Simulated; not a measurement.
# Bands by layer and vacuum level of monolayer T-MoS2

How far below the vacuum do the levels of monolayer T-MoS2 lie, and where along the normal do they sit?

Calculated with an electronic-structure code; DFT, PBE, plane-wave PAW, default files, scalar-relativistic, in the first sound run; inputs show where later runs differ.

Most raw output is cut from this account.

**1. The structure**

The cell holds 3 atoms: 2 S and 1 Mo. Cell: a = 3.171 Å, b = 3.171 Å, c = 18.057 Å, α = 90.0°, β = 90.0°, γ = 120.0°. It derives from MoS2. How the cell was made: sheets cut from a layered crystal; 1 sheet. Regions: L1, 1 atom (1 S); L2, 1 atom (1 Mo); L3, 1 atom (1 S). Vacuum lies along c.

**2. Relaxation**

The cut or typed positions aren't at rest, and spectra shift with geometry, so the relaxation comes first. A dispersion term is on.

Input file input.yaml:

```yaml
crystal:
  lattice:
    - [3.171, 0.0, 0.0]
    - [-1.5855, 2.746166555, 0.0]
    - [0.0, 0.0, 18.0574983333]
  atoms:
    - { symbol: S, position: [0.333333333, 0.666666667, 0.584660075] }
    - { symbol: Mo, position: [0.666666667, 0.333333333, 0.5] }
    - { symbol: S, position: [0.0, 0.0, 0.415339925] }
kpoints:
  mp_grid: { grid: [12, 12, 1] }
scf:
  occupations: { method: fermi_dirac, width: 0.02 }
  n_extra_bands: 8
hamiltonian:
  xc: pbe
  pseudopotentials: { kind: paw }
  dispersion: d3bj
output:
  forces: true
  write_potential: true
  volumetric_format: []
relax:
  f_tol: 0.03
  max_steps: 45
```

Launch:

```sh
$ dft run input.yaml --threads 2 --pin off --max-ram 4096MiB --backend cpu --events-out ev --progress --plain --runs-dir out
```

Wall time 4.6 s (2 threads of Arm Neoverse V2, shared host); peak memory 0.42 GiB; 8.8 s of CPU time.

Step by step:

```tsv
step	energy less that of the first step (eV)	largest force component (eV/Å)
1	0.0000	0.9754
2	-0.0558	0.1680
3	-0.0577	0.0015
4	-0.0577	0.0016
```

Forces are held to the 12 operations that the run works with; a distortion that breaks them can't arise in this run.

The atoms that moved most (Å):

```tsv
atom	dx	dy	dz	length
S1	0.000	0.000	0.060	0.060
S3	0.000	0.000	-0.060	0.060
```

Final coordinates:

```cif
data_structure
_symmetry_space_group_name_H-M 'P 1'
_symmetry_Int_Tables_number 1
_cell_length_a 3.1710
_cell_length_b 3.1710
_cell_length_c 18.0575
_cell_angle_alpha 90.000
_cell_angle_beta 90.000
_cell_angle_gamma 120.000
_cell_volume 157.25
loop_
_atom_site_label
_atom_site_type_symbol
_atom_site_fract_x
_atom_site_fract_y
_atom_site_fract_z
_atom_site_occupancy
S1 S 0.33333 0.66667 0.58800 1
Mo2 Mo 0.66667 0.33333 0.50000 1
S3 S 0.00000 0.00000 0.41200 1
```

This step gave:

| Quantity | Value |
| --- | --- |
| free energy | -6762.9159 eV |
| energy at zero smearing | -6762.9146 eV |
| smearing term TS | 0.002535 eV |
| Fermi energy | 0.4360 eV |
| symmetry operations | 12 |
| work function, upper face | 5.091 eV |
| work function, lower face | 5.091 eV |

The relaxation ends 19 meV an atom lower, with a largest force component of 0.0016 eV/Å.

**3. Bands by layer**

The main run: bands along the zone's path, the projected DOS and the planar potential.

Input file input.yaml:

```yaml
crystal:
  lattice:
    - [3.1709999998, 0.0, 0.0]
    - [-1.5854999999, 2.7461665552, 0.0]
    - [0.0, 0.0, 18.0574983333]
  atoms:
    - { symbol: S, position: [0.3333333333, 0.6666666667, 0.5879965869] }
    - { symbol: Mo, position: [0.6666666667, 0.3333333333, 0.5] }
    - { symbol: S, position: [0.0, 0.0, 0.4120034131] }
kpoints:
  mp_grid: { grid: [12, 12, 1] }
scf:
  occupations: { method: fermi_dirac, width: 0.02 }
  n_extra_bands: 8
hamiltonian:
  xc: pbe
  pseudopotentials: { kind: paw }
output:
  forces: true
  write_potential: true
  volumetric_format: []
  efg: { contact_densities: true }
  dos:
    projected: true
    de: 0.05
    e_range: [-30, 12]
    method: { smearing: { sigma: 0.12, scheme: gaussian } }
  eigenstates:
    kpoints:
      - [0.33333333, 0.33333333, 0.0]
      - [0.31666667, 0.31666667, 0.0]
      - [0.3, 0.3, 0.0]
      - [0.28333333, 0.28333333, 0.0]
      - [0.26666667, 0.26666667, 0.0]
      - [0.25, 0.25, 0.0]
      # [... 40 more points ...]
      - [0.36666667, 0.26666667, 0.0]
      - [0.35, 0.3, 0.0]
    e_range: [-8.0, 6.0]
    unfold:
      supercell_matrix: [[1, 0, 0], [0, 1, 0], [0, 0, 1]]
      layers:
        axis: 3
        edges: [0.193825, 0.436505, 0.45767, 0.54233, 0.563495, 0.806175]
```

Run time: 5.5 s. Hardware: 2 threads; peak memory 0.47 GiB.

This step gave:

```yaml
free_energy: -6761.9693 eV
energy_at_zero_smearing: -6761.9680 eV
zero_of_energy: Fermi level
share_of_occupied_states_in_no_projected_shell: 0.0106 of the occupied states in the window
dos_at_the_fermi_level: 1.947 states/eV/cell
```

A(k,E), total over k along the path and E. Zero: Fermi level.

Ten even steps from '_' (0.0 eV⁻¹) to '@' (4.7 eV⁻¹), each cell a mean:
```
++..________::..__::==******==--------**==--::::--..____..++
__::::______..==**==--______----..::--____________..----::__
____..------::..________________::..________________________
____::----::______________________________::----------..____
::::..____..--..____________________..==++==----------==--::
**::__________::==::__________::==++++--..____________..--**
::==**++----------==**++::++**==::..____________________--::
______..--::..________::++::________________________..--____
__________..----------##@@%%----..________________::::______
__________________..++==..--++--::--::....::::----..________
____________::------::______::--======****++--::____________
________..--..__::++::______::==::----..____..::--..________
______--::__..==++....------....::____::----------++--..____
::----....--++::..............::==--::..__________..--::--::
@@++==++**--..::::::--******--....--..::------------==****@@
__::++++==::::..__..--______--::__..::::----::....::----..__
..--..____--==::--::__________..----==--____::====--....::..
%%==----++++==++::______________..------------::::------==##
::------..______..--::______..--::____::--____________..--::
____________________..------..__________..--..____..--::____
____________________________________________::----::________
____________________________________________________________
```
Columns: k along the path (Å⁻¹) from 0 to 3.13; rows upwards: E (eV) from -7.7 to 3.36.

A(k,E), top over k along the path and E. Zero: Fermi level.

Values in eV⁻¹, 12 rows by 16 columns, each cell a mean:
```
0.24 0.05 0.03 0.21 0.44 0.54 0.57 0.57 0.38 0.36 0.40 0.23 0.20 0.24 0.18 0.24
0.02 0.17 0.25 0.20 0.08 0.05 0.02 0.03 0.17 0.13 0.02 0.05 0.09 0.09 0.06 0.02
0.09 0.04 0.05 0.13 0.10 0.03 0.02 0.03 0.10 0.23 0.25 0.12 0.02 0.05 0.15 0.13
0.28 0.32 0.28 0.25 0.37 0.53 0.64 0.58 0.40 0.19 0.03 0.01 0.01 0.01 0.07 0.25
0.01 0.02 0.10 0.14 0.16 0.22 0.43 0.31 0.17 0.05 0.02 0.02 0.03 0.17 0.16 0.01
0.01 0.01 0.03 0.23 0.32 0.36 0.07 0.24 0.37 0.42 0.44 0.49 0.45 0.13 0.02 0.01
0.03 0.13 0.35 0.22 0.45 0.34 0.28 0.29 0.37 0.32 0.36 0.31 0.38 0.47 0.17 0.03
0.72 0.47 0.38 0.46 0.23 0.17 0.28 0.20 0.23 0.32 0.23 0.23 0.16 0.20 0.45 0.72
0.27 0.64 0.46 0.31 0.13 0.18 0.06 0.13 0.16 0.25 0.30 0.33 0.32 0.40 0.58 0.29
0.74 0.33 0.49 0.42 0.30 0.03 0.01 0.02 0.14 0.35 0.41 0.32 0.40 0.37 0.32 0.69
0.12 0.25 0.05 0.02 0.05 0.19 0.20 0.20 0.12 0.02 0.10 0.25 0.08 0.17 0.29 0.15
0.01 0.01 0.01 0.01 0.01 0.01 0.01 0.01 0.01 0.01 0.01 0.05 0.22 0.14 0.02 0.01
```
Columns: k along the path (Å⁻¹) from 0 to 3.13; rows upwards: E (eV) from -7.7 to 3.36.

A(k,E), middle over k along the path and E. Zero: Fermi level.

Ten even steps from '_' (0.01 eV⁻¹) to '@' (2.88 eV⁻¹), each cell a mean:
```
++..________::..__..::------::::::::::==--::::::::..____..++
__::..________--==--::______..::....::____________..::::::__
____..----::::__________________....__________..____________
____--====--______________________________::==----====..____
::--..____..--..____________________..==**++++++++====++==::
**--__________::--..__________..--==++--..____________::==**
::==**++--::::::::::--..__..--::::______________________::::
______..--::____________....__________________________::____
__________..::--------**@@##--::..________________....______
__________________..----..::==::::::::__________..__________
________________..::..______..::::::--------::..____________
________________..--..______....______________..::__________
______________::::____......____..______..........::..______
__....____..::..__....__..__....--::..______________..__..__
==--::--::::__......::++++++--..__......::::::::......::--==
__..::::::::..____..::______::..____....::::..____..::::____
__________..::..::..__________..::::::..____..::::::____..__
::....::::--::--..______________..::::........______......::
__......________..::..______..::::____....______________....
____________________..::::::..____________..________..______
____________________________________________......__________
____________________________________________________________
```
Columns: k along the path (Å⁻¹) from 0 to 3.13; rows upwards: E (eV) from -7.7 to 3.36.

Peaks of A(k,E) at the labelled points: for each region the eleven nearest the zero at most, each over 6 % of that point's highest, and the highest may be left out; weight and spread sum the levels within three half widths or 0.3 eV, so near peaks share levels. Peaks of the spectral function, the first 40 of 60 rows:

```tsv
point	weight on	E (eV)	A (1/eV)	weight near the peak	rms spread of levels (eV)
K	total	-5.64	8.492	3	0.098
K	total	-5.44	5.081	3	0.098
K	total	-3.9	9.025	3	0.062
K	total	0.46	8.053	2	0
K	total	0.86	4.298	1	0
K	total	3.22	7.963	2	0
K	top	-5.64	2.324	0.88	0.101
K	top	-5.44	1.653	0.88	0.101
K	top	-3.88	2.421	0.903	0.066
K	top	-3.78	2.2	0.903	0.066
K	top	0.46	1.287	0.324	0
K	top	0.86	0.258	0.051	0
K	top	3.22	1.342	0.337	0
K	middle	-5.64	2.196	0.65	0.079
K	middle	-3.9	3.275	0.864	0.033
K	middle	0.46	4.894	1.211	0
K	middle	0.86	3.14	0.742	0
K	middle	3.22	4.376	1.099	0
Γ	total	-6.4	3.987	1	0
Γ	total	-3.82	7.964	2	0
Γ	total	-3.02	4.056	1	0
Γ	total	-0.92	10.32	3	0.036
Γ	total	-0.18	8.083	2	0
Γ	total	3.2	7.995	2	0
Γ	top	-6.4	0.825	0.207	0
Γ	top	-3.82	1.065	0.265	0
Γ	top	-3.02	1.257	0.314	0
Γ	top	-0.96	1.082	0.309	0.036
Γ	top	-0.18	3.13	0.785	0
Γ	top	3.2	2.481	0.621	0
Γ	middle	-6.4	1.974	0.495	0
Γ	middle	-3.82	4.611	1.163	0
Γ	middle	-3.02	0.724	0.169	0
Γ	middle	-0.92	6.804	1.903	0.031
Γ	middle	-0.18	0.558	0.117	0
Γ	middle	3.2	2.662	0.668	0
M	total	-5.26	4.158	1	0
M	total	-4.88	4.208	1	0
M	total	-4.02	4.054	1	0
M	total	-2.84	4.08	1	0
```

The DOS has structure finer than the step of the table below, so its rows give means over 1 eV, whole bins alone (the curve runs from -16.6 to 5.88 eV). Peaks (eV: height): total -13.3: 4.17, -5.5: 6.23, -4.1: 4.25, -2.7: 3.83; S 3p -5.5: 4.02, -4.1: 2.53, -2.9: 2.80, 0.3: 1.41; Mo 4d -5.5: 1.89, 0.7: 1.95, 1.1: 1.98, 1.6: 2.14; S 3s -13.3: 3.20; Mo 5p* 2.6: 0.258, 5.5: 1.68.

* holds the states left over by the projection beside any projected weight of its own. DOS against E, zero at the Fermi level; means over each step; values in states/eV/cell:

```tsv
E (eV)	total	S 3p	Mo 4d	S 3s	Mo 5p*	Mo 5s
-16	0	0	0	0	0	0
-15	0.186	0.00362	5.1e-4	0.107	5.2e-4	0.0743
-14	1.04	0.0324	0.0523	0.787	0.00973	0.162
-13	2.71	0.0598	0.342	2.21	0.0214	0.0759
-12	0.0591	9.2e-4	0.00210	0.0549	6.8e-4	2.9e-4
-11	0	0	0	0	0	0
-10	0	0	0	0	0	0
-9	0	0	0	0	0	0
-8	0	0	0	0	0	0
-7	0.348	0.207	0.106	0.00428	0.00408	0.0261
-6	2.04	1.24	0.646	0.0561	0.0331	0.0696
-5	2.46	1.53	0.750	0.0810	0.0471	0.0474
-4	3.30	1.88	1.20	0.130	0.0541	0.0295
-3	2.45	1.76	0.540	0.0818	0.0556	0.0132
-2	1.50	0.998	0.440	0.0253	0.0301	0.00455
-1	1.55	0.626	0.882	0.0105	0.0282	0.00262
0	1.53	0.748	0.745	0.00768	0.0236	0.00910
1	2.06	0.505	1.50	0.00580	0.0257	0.0304
2	1.47	0.400	0.954	0.0291	0.0644	0.0249
3	2.14	0.976	0.963	0.0735	0.124	0.00325
4	1.16	0.414	0.498	0.0856	0.121	0.0382
5	0.787	0.0128	0.0121	0.0128	0.720	0.0286
```

This run's widths, added to any smearing of the DOS itself: Gaussian 0.35 eV, Lorentzian 0.05 eV plus 0.05 an eV of depth. The intensity by binding energy, zero at the Fermi level; values in % of the maximum within 13 eV:

```tsv
binding energy (eV)	150 eV	1486.7 eV	5950 eV
-1.0	0.949	0.898	0.375
-0.5	1.58	1.55	0.573
0.0	17.0	18.0	5.24
0.5	25.9	29.4	8.37
1.0	48.6	59.8	17.3
1.5	37.5	35.2	10.6
2.0	50.0	38.7	12.3
2.5	73.0	50.1	17.5
3.0	79.4	50.9	18.3
3.5	70.9	61.3	21.3
4.0	98.1	87.0	30.5
4.5	84.3	71.2	27.3
5.0	65.8	54.0	19.7
5.5	88.5	68.7	23.5
6.0	50.4	41.6	15.7
6.5	28.1	23.4	9.24
7.0	12.6	10.5	4.32
7.5	4.31	3.87	1.90
8.0	2.59	2.55	1.51
8.5	2.02	2.19	1.51
9.0	1.83	2.17	1.68
9.5	1.85	2.39	2.02
10.0	2.07	2.87	2.60
10.5	2.59	3.78	3.58
11.0	3.64	5.54	5.40
11.5	6.02	9.44	9.39
12.0	13.2	21.0	21.1
12.5	37.2	59.6	60.4
13.0	63.4	102	102
13.5	59.8	96.7	97.2
14.0	32.1	51.5	53.7
14.5	16.7	26.9	29.0
15.0	8.53	13.7	14.9
15.5	4.23	6.75	7.14
16.0	2.55	4.03	4.18
16.5	1.75	2.75	2.81
```

Maxima picked by a test of local sharpness, so broad peaks and shoulders can be missing; peaks within 0.45 eV of a curve's cut are left out. Valence peaks, by row:

```tsv
photon energy (eV)	binding energy (eV)	height (% of the maximum within 13 eV)	main shell	its share (%)
150	13.2	66.93	S 3s	89.62
150	5.5	89.33	S 3p	78.69
150	4.1	100	S 3p	73.25
150	2.8	93.07	S 3p	84.15
150	1.1	52.38	S 3p	59.63
150	0.1	19.79	S 3p	66.1
1487	13.2	108.4	S 3s	87.9
1487	5.5	69.3	Mo 4d	56.41
1487	4.05	87.48	Mo 4d	60.73
1487	2.75	61.75	Mo 4d	45.04
1487	1.85	40.48	Mo 4d	62.06
1487	1.05	62.22	Mo 4d	80.64
1487	0.1	20.89	Mo 4d	75.81
5950	13.2	108	S 3s	94.7
5950	5.55	23.7	Mo 4d	44.72
5950	4.1	31.13	Mo 4d	45.33
5950	2.75	22.04	Mo 4d	34.14
5950	1.05	18.01	Mo 4d	75.34
5950	0.1	6.048	Mo 4d	70.8
```

From the Fermi level. The planar mean, electrostatic potential by z:

```tsv
z (Å)	planar mean, electrostatic potential (eV)
0.0	5.09
0.5	5.09
1.0	5.09
1.5	5.09
2.0	5.09
2.5	5.09
3.0	5.09
3.5	5.09
4.0	5.09
4.5	5.09
5.0	5.07
5.5	4.97
6.0	4.53
6.5	2.43
7.0	-5.21
7.5	-8.53
8.0	-7.02
8.5	-11.9
9.0	-19.4
9.5	-13.1
10.0	-6.75
10.5	-8.55
11.0	-6.04
11.5	1.78
12.0	4.43
12.5	4.95
13.0	5.06
13.5	5.08
14.0	5.09
14.5	5.09
15.0	5.09
15.5	5.09
16.0	5.09
16.5	5.09
17.0	5.09
17.5	5.09
```

The intensity has structure finer than the step of the table below, so its rows give means over 0.5 eV, whole bins alone (the curve runs from -16.6 to 1.38 eV). Peaks (eV: height): S K-beta -4.12: 100.0; S K-beta, E along x -5.42: 92.1, -3.92: 94.3; S K-beta, E along y -5.42: 92.1, -3.92: 94.3; S K-beta, E along z -4.33: 120, -2.83: 135; S L2,3 -13.22: 99.9.

Shapes are the site's partial DOS without matrix elements, which overweights lines from ligand s bands. Intensity against emission energy less the core level's binding energy, zero at the Fermi level; means over each step; values in % of the unpolarised maximum:

```tsv
emission energy less the core level's binding energy (eV)	S K-beta	S K-beta, E along x	S K-beta, E along y	S K-beta, E along z	S L2,3	Mo L-beta2
-16.0	0.668	0.660	0.660	0.682	3.70	3.98
-15.5	0.831	0.818	0.818	0.853	6.29	5.08
-15.0	1.12	1.10	1.10	1.15	12.8	6.76
-14.5	1.59	1.60	1.60	1.57	25.0	9.32
-14.0	2.25	2.34	2.34	2.08	48.7	12.8
-13.5	2.88	2.97	2.97	2.69	87.4	15.9
-13.0	2.86	2.81	2.81	2.98	93.2	16.5
-12.5	2.29	2.16	2.16	2.55	56.6	14.3
-12.0	1.80	1.73	1.73	1.94	20.7	11.3
-11.5	1.66	1.64	1.64	1.70	8.90	9.27
-11.0	1.74	1.75	1.75	1.73	5.00	8.23
-10.5	1.95	1.98	1.98	1.90	3.25	7.98
-10.0	2.29	2.34	2.34	2.18	2.29	8.35
-9.5	2.79	2.89	2.89	2.60	1.72	9.30
-9.0	3.54	3.71	3.71	3.21	1.35	10.9
-8.5	4.74	5.05	5.05	4.12	1.11	13.6
-8.0	6.87	7.51	7.51	5.58	0.958	17.8
-7.5	11.4	13.0	13.0	8.23	0.900	24.5
-7.0	21.7	25.5	25.5	14.0	1.11	34.9
-6.5	38.7	44.2	44.2	27.6	2.10	48.8
-6.0	62.4	67.9	67.9	51.4	3.57	64.7
-5.5	84.5	89.2	89.2	75.2	4.38	78.6
-5.0	85.3	80.8	80.8	94.3	5.12	88.8
-4.5	93.6	82.2	82.2	117	8.43	96.7
-4.0	98.0	92.9	92.9	108	7.88	99.3
-3.5	89.1	86.9	86.9	93.6	5.33	93.1
-3.0	93.7	78.7	78.7	124	5.22	83.6
-2.5	86.3	71.4	71.4	116	4.53	77.2
-2.0	64.9	59.2	59.2	76.2	2.05	74.9
-1.5	50.2	49.7	49.7	51.2	1.14	75.4
-1.0	40.7	36.8	36.8	48.0	1.08	72.5
-0.5	28.3	25.3	25.3	32.7	0.411	60.1
0.0	17.6	16.1	16.1	16.8	0.285	43.4
0.5	8.26	7.49	7.49	8.22	0.182	29.0
1.0	4.69	4.30	4.30	5.02	0.156	19.5
```

Recipe: projected DOS times atomic cross section and asymmetry factor (unpolarised light, 90° from the beam), occupied states only, Fermi edge at 300 K, a Lorentzian width of 0.05 eV growing by 0.05 eV per eV of binding energy, and a resolution of 0.35 eV. Each atom is damped by exp[−depth/(λ cos θ)], θ = 30° from the normal, λ from the universal curve. Curves are cut 10 eV under the photon energy, above any shell that the free atom's threshold puts out of reach, or at the lower edge of the window: 16.6 eV at 150 eV, 16.6 eV at 1486.7 eV and 16.6 eV at 5950 eV. A star in tables and legends marks shells that hold the states left over by the projection (1.1 % of the filled ones), a stand-in for orbitals that the files don't project on. Matrix elements of the solid and inelastic losses aren't modelled, nor non-dipole terms, which matter above 3 keV.

How the area divides among the shells (%):

```tsv
shell	150 eV	1486.7 eV	5950 eV
S 3s	24.3	37.7	67.8
S 3p	58.1	20.1	9.2
Mo 5s	0.4	1.2	4.2
Mo 4d	17.1	40.8	18.5
```

(Part 1 of 2 ends here.)

[Logs are printed without paths, hosts, clocks, repeated set-up lines and the standing remarks that a program may print on its own settings, such as how far it seeks lower states.]

[Hosts, paths, dates, database ids (printed as entryN), source tags and the programs' standing remarks are cut or masked in the printed files.]

[Maps of the electrostatic potential energy from the program leave out the sawtooth potential of an applied field or a dipole correction, so their vacuum need not be flat; work functions include it.]
